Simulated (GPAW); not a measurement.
## SnTe: optical spectrum from first principles

Aim: the dielectric function of SnTe, and the optical constants that follow from it. The cell comes from an older database entry, whose edges can differ from later determinations, mostly by under a per cent.

Main program and level: GPAW 26.7.0; DFT, PBE, plane-wave PAW (GPAW data sets), scalar-relativistic, RPA, optical limit.

This is a report of a sequence of runs, with most program output left out.

The database entry behind the starting cell differs from later determinations by our own check (about 0.3 % short), so it need not match the best structure at ambient conditions.

### Step 1. The structure

The structure is cubic, space group Fm-3m (No. 225). Conventional cell: a = 6.302 Å, b = 6.302 Å, c = 6.302 Å, α = 90.00°, β = 90.00°, γ = 90.00°. Nearest to Te lie 6 Sn at 3.15 Å. Nearest to Sn lie 6 Te at 3.15 Å. Farther neighbours and most contacts between anions are not listed.

Coordinates:

```cif
data_structure
_symmetry_space_group_name_H-M 'Fm-3m'
_symmetry_Int_Tables_number 225
_cell_length_a 6.3017
_cell_length_b 6.3017
_cell_length_c 6.3017
_cell_angle_alpha 90.000
_cell_angle_beta 90.000
_cell_angle_gamma 90.000
_cell_volume 250.25
loop_
_atom_site_label
_atom_site_type_symbol
_atom_site_symmetry_multiplicity
_atom_site_Wyckoff_symbol
_atom_site_fract_x
_atom_site_fract_y
_atom_site_fract_z
_atom_site_occupancy
Te1 Te 4 b 0.50000 0.00000 0.00000 1
Sn1 Sn 4 a 0.00000 0.00000 0.00000 1
```

### Step 2. Ground state

First the ground state: is it a metal or has it a gap?

This step: DFT, PBE, plane-wave PAW (GPAW data sets), scalar-relativistic, ground state (GPAW 26.7.0).

The input, gs.py:

```python
from ase import Atoms
from ase.dft.bandgap import bandgap
from gpaw import GPAW, PW, FermiDirac

atoms = Atoms(['Te', 'Sn'],
              cell=[[0.000000000000, 3.150850000000, 3.150850000000],
                    [3.150850000000, 0.000000000000, 3.150850000000],
                    [3.150850000000, 3.150850000000, 0.000000000000]],
              scaled_positions=[[0.500000000000, 0.500000000000, 0.500000000000],
                                [0.000000000000, 0.000000000000, 0.000000000000]],
              pbc=[True, True, True])
atoms.calc = GPAW(mode=PW(500), xc='PBE', kpts={'size': (6, 6, 6), 'gamma': True},
                  occupations=FermiDirac(0.05), maxiter=150, txt='gs.txt')
print('energy (eV)', atoms.get_potential_energy())
print('Fermi level (eV)', atoms.calc.get_fermi_level())
print('valence electrons', atoms.calc.get_number_of_electrons())
print('gap (eV)', bandgap(atoms.calc, output=None)[0])
print('direct gap (eV)', bandgap(atoms.calc, direct=True, output=None)[0])
atoms.calc.write('gs.gpw')
```

Started as:

```bash
$ OMP_NUM_THREADS=1 python gs.py
```

The job ended after 5.8 s (1 thread of Arm Neoverse V2, shared host; peak memory 0.14 GiB).

This step gave:

* energy: -7.801 eV
* Fermi energy: 6.521 eV
* electrons: 20

The gap, 0.11 eV, is so small that the occupations stay smeared, and the carriers that the smearing makes get a Drude term.

### Step 3. Bands for the response

The response needs many more empty bands than the density does.

This step: DFT, PBE, plane-wave PAW (GPAW data sets), scalar-relativistic, bands at fixed density (GPAW 26.7.0).

The input, nscf.py:

```python
from ase.dft.bandgap import bandgap
from gpaw import GPAW, FermiDirac

calc = GPAW('gs.gpw').fixed_density(kpts={'size': (10, 10, 10), 'gamma': True}, nbands=46, convergence={'bands': 40},
                                    occupations=FermiDirac(0.05), txt='nscf.txt')
print('gap (eV)', bandgap(calc, output=None)[0])
print('direct gap (eV)', bandgap(calc, direct=True, output=None)[0])
print('top band over the Fermi level (eV)', min(calc.get_eigenvalues(kpt=k)[39] for k in range(len(calc.get_ibz_k_points()))) - calc.get_fermi_level())
calc.write('full.gpw', mode='all')
```

Started as:

```bash
$ OMP_NUM_THREADS=1 python nscf.py
```

It took 75 s on 1 thread; peak memory 0.22 GiB.

### Step 4. Dielectric function, RPA

Local fields let the induced charge screen the field inside the cell, which as a rule lowers ε, most along directions where the density is uneven.

This step: DFT, PBE, plane-wave PAW (GPAW data sets), scalar-relativistic, RPA, optical limit (GPAW 26.7.0).

The input, df.py:

```python
from gpaw.response.df import DielectricFunction

df = DielectricFunction('full.gpw', frequencies={'type': 'nonlinear', 'domega0': 0.03, 'omega2': 8},
                        ecut=50,
                        eta=0.15,
                        nbands=40,
                        rate=0.05,
                        txt='df.txt')
for direction in ['x', 'z']:
    df.get_dielectric_function(xc='RPA', direction=direction, filename=f'df_{direction}.csv')
```

Started as:

```bash
$ OMP_NUM_THREADS=1 python df.py
```

Run time: 13 s. Hardware: 1 thread; peak memory 0.3 GiB.

Some rows of df_x.csv (energy; Re and Im without local fields; Re and Im with them):

```text
0.000000, 110.007805, 0.000000, 105.883066, 0.000000
0.460735, 62.847149, 23.121166, 58.336793, 21.936226
0.943989, 36.209763, 68.497899, 34.866394, 64.319932
1.451455, 28.385422, 55.275521, 26.756253, 49.864660
1.984998, -29.012127, 36.457678, -28.303023, 37.585951
2.546682, -17.976503, 17.390880, -17.437735, 17.260738
3.138794, -12.164730, 11.535703, -11.752479, 11.459411
3.763875, -7.430960, 5.016069, -7.636886, 4.807316
4.424758, -3.779072, 2.579917, -4.351115, 2.409610
5.124608, -0.698657, 3.060991, -1.688955, 2.447987
5.866977, -1.046937, 5.019035, -1.336121, 3.667195
6.655862, -2.650468, 5.612467, -1.599473, 4.361973
7.495775, -2.813622, 3.032772, -2.205534, 2.655792
8.391833, -1.876276, 2.124677, -1.487283, 1.607333
9.349861, -1.662423, 1.417756, -1.243336, 1.319456
10.376517, -1.263267, 1.009736, -0.901168, 1.026795
11.479449, -0.875310, 0.674650, -0.666286, 0.757868
12.667487, -0.404372, 0.570348, -0.233247, 0.520812
13.950874, -0.221148, 0.337107, -0.141267, 0.329071
```

Sum at mesh points, not converged in k. Table of Im ε, E ∥ x or z by photon energy; read off at these points:

```csv
photon energy (eV),"Im ε, E ∥ x or z"
0.500,22.7
0.750,48.1
0.911,65.0
1.000,58.9
1.250,45.3
1.500,53.9
1.697,77.8
1.750,74.9
2.000,36.1
2.250,24.7
2.500,19.0
2.750,13.7
3.000,12.2
3.250,10.1
3.500,6.43
3.750,4.75
4.000,4.15
4.250,2.76
4.500,2.53
4.750,2.67
5.000,2.48
5.250,2.80
5.500,3.93
5.750,3.84
6.000,3.93
6.250,3.68
6.500,4.05
6.750,4.37
7.000,3.48
7.250,3.04
7.500,2.65
7.750,2.68
8.000,1.93
8.250,1.47
8.500,1.77
8.750,1.71
9.000,1.42
9.250,1.25
9.500,1.28
9.750,1.13
10.000,0.993
10.250,0.982
10.500,0.999
10.750,0.815
11.000,0.722
11.250,0.786
11.500,0.745
11.750,0.670
12.000,0.576
12.250,0.566
12.500,0.480
12.750,0.584
13.000,0.576
13.250,0.449
13.500,0.406
13.750,0.381
```

Values under 1 per cm are given as 1; sum at mesh points, not converged in k. The absorption coefficient, E ∥ x or z by photon energy:

```csv
photon energy (eV),"absorption coefficient, E ∥ x or z (1/cm)"
0.492,70598
1.010,4.5e5
1.486,6.0e5
1.985,1.2e6
2.508,1.2e6
3.018,1.1e6
3.510,1.2e6
3.980,1.1e6
4.516,9.3e5
4.981,8.7e5
5.515,8.8e5
6.021,1.0e6
6.494,1.1e6
6.985,1.3e6
7.496,1.3e6
8.026,1.3e6
8.516,1.2e6
9.023,1.2e6
9.483,1.2e6
10.026,1.1e6
10.519,1.1e6
11.029,1.0e6
11.479,1.1e6
12.023,9.7e5
12.504,8.8e5
13.000,9.3e5
13.512,8.0e5
```

Sum at mesh points, not converged in k. Loss function −Im 1/ε at q → 0, E ∥ x or z against energy loss; read off at these points:

```csv
energy loss (eV),"loss function −Im 1/ε at q → 0, E ∥ x or z"
0.500,0.00534
0.750,0.00791
1.000,0.0142
1.250,0.0165
1.500,0.0146
1.750,0.0131
2.000,0.0175
2.250,0.0267
2.500,0.0274
2.750,0.0357
3.000,0.0433
3.250,0.0421
3.500,0.0368
3.750,0.0574
4.000,0.0596
4.250,0.0679
4.500,0.119
4.750,0.162
5.000,0.212
5.250,0.308
5.500,0.245
5.750,0.218
6.000,0.230
6.250,0.227
6.500,0.227
6.750,0.187
7.000,0.195
7.250,0.195
7.500,0.223
7.750,0.216
8.000,0.200
8.250,0.272
8.500,0.331
8.750,0.315
9.000,0.310
9.250,0.383
9.500,0.381
9.750,0.434
10.000,0.447
10.250,0.555
10.500,0.531
10.750,0.555
11.000,0.692
11.250,0.806
11.500,0.751
11.750,0.841
12.000,0.964
12.250,1.09
12.500,1.33
12.668,1.60
12.750,1.48
13.000,1.31
13.250,1.54
13.500,1.87
13.750,2.18
```

Sum at mesh points, not converged in k. The reflectivity at normal incidence, E ∥ x or z by photon energy; read off at these points:

```csv
photon energy (eV),"reflectivity at normal incidence, E ∥ x or z (%)"
0.500,61.3
0.750,65.1
0.911,67.1
1.000,65.9
1.250,61.9
1.500,64.5
1.750,73.9
1.949,77.6
2.000,77.2
2.250,72.4
2.500,74.3
2.750,72.1
3.000,69.2
3.250,71.5
3.500,77.2
3.552,78.2
3.750,72.1
4.000,72.6
4.250,73.6
4.500,64.0
4.750,56.3
5.000,50.4
5.250,34.6
5.500,32.8
5.750,39.7
6.000,36.4
6.250,39.4
6.500,36.0
6.750,42.5
7.000,46.4
7.250,49.1
7.500,47.6
7.750,48.5
8.000,55.9
8.087,56.8
8.250,53.0
8.500,44.2
8.750,46.3
9.000,50.3
9.088,50.6
9.250,47.3
9.500,47.1
9.750,46.2
10.000,48.2
10.250,42.9
10.500,43.7
10.750,47.2
11.000,44.7
11.250,38.5
11.500,41.8
11.750,41.7
12.000,42.4
12.250,39.7
12.500,39.5
12.750,29.3
13.000,34.2
13.250,38.0
13.500,36.1
13.750,33.9
```

The Im ε, E ∥ x or z has structure finer than the step of the table below, so its rows give means over 0.5 eV, whole bins alone (the curve runs from 0.305 to 14.0 eV). Peaks (eV: height): without local fields 0.91: 69.6, 1.66: 83.0; with local fields 0.91: 65.0, 1.70: 77.8.

Sum at mesh points, not converged in k. Im ε, E ∥ x or z against photon energy; means over each step:

```csv
photon energy (eV),without local fields,with local fields
1.0,57.6,53.8
1.5,64.3,58.9
2.0,41.9,42.2
2.5,19.7,19.3
3.0,12.3,12.1
3.5,6.73,6.82
4.0,4.10,4.06
4.5,2.80,2.60
5.0,3.08,2.58
5.5,4.97,3.74
6.0,5.20,3.86
6.5,5.35,4.00
7.0,4.12,3.61
7.5,3.07,2.72
8.0,2.12,1.99
8.5,2.05,1.67
9.0,1.48,1.44
9.5,1.30,1.24
10.0,1.03,1.02
10.5,0.921,0.960
11.0,0.748,0.750
11.5,0.692,0.744
12.0,0.564,0.597
12.5,0.520,0.517
13.0,0.517,0.553
13.5,0.393,0.409
```

Optical constants at common wavelengths, from n + ik = √ε:

```csv
wavelength (nm),n,k,R (%),1/α
1550,8.30,3.211,65.7,38 nm
1064,6.15,3.671,61.9,23 nm
800,6.85,4.395,66.1,14 nm
532,2.49,4.828,72.0,8.8 nm
405,1.60,3.750,69.2,8.6 nm
308,0.72,2.767,72.8,8.9 nm
193,1.18,1.603,35.5,9.6 nm
```

In reflection the computed colour is light grey: x = 0.318, y = 0.331, luminous reflectivity 74 %.

### Step 5. Results

What this shows: At this level (PBE, RPA) SnTe is a semimetal or has a tiny gap, with few carriers whose number hangs on mesh and smearing,. The mesh is too coarse to trust the carriers' weight, the reflectivity or the colour to better than tens of per cent. In reflection the computed colour is light grey: x = 0.318, y = 0.331, luminous reflectivity 74 %. The carriers' damping of 0.05 eV is typed, not computed; it shapes the response at the lowest energies. Spin-orbit coupling is left out although heavy atoms are present. The gap is so small that the smearing puts carriers across it; at a true gap they would be absent, and excitons are missing too. GPAW's carrier term has the form −ωp²/(ω + i·rate)², which damps like twice the rate and fails at low energy, so the curves leave the lowest energies out. The sum runs over mesh points 0.17 Å⁻¹ apart with no interpolation, so peaks are partly noise of the mesh, and the Drude plasma energy, a sum over the Fermi surface, isn't converged.

[Machine, clock and banner lines and Python warnings are left out of the logs.]

[Logs are printed without paths, hosts, clocks, repeated set-up lines and the standing remarks that a program may print on its own settings, such as how far it seeks lower states.]

[Hosts, paths, dates, database ids (printed as entryN), source tags and the programs' standing remarks are cut or masked in the printed files.]
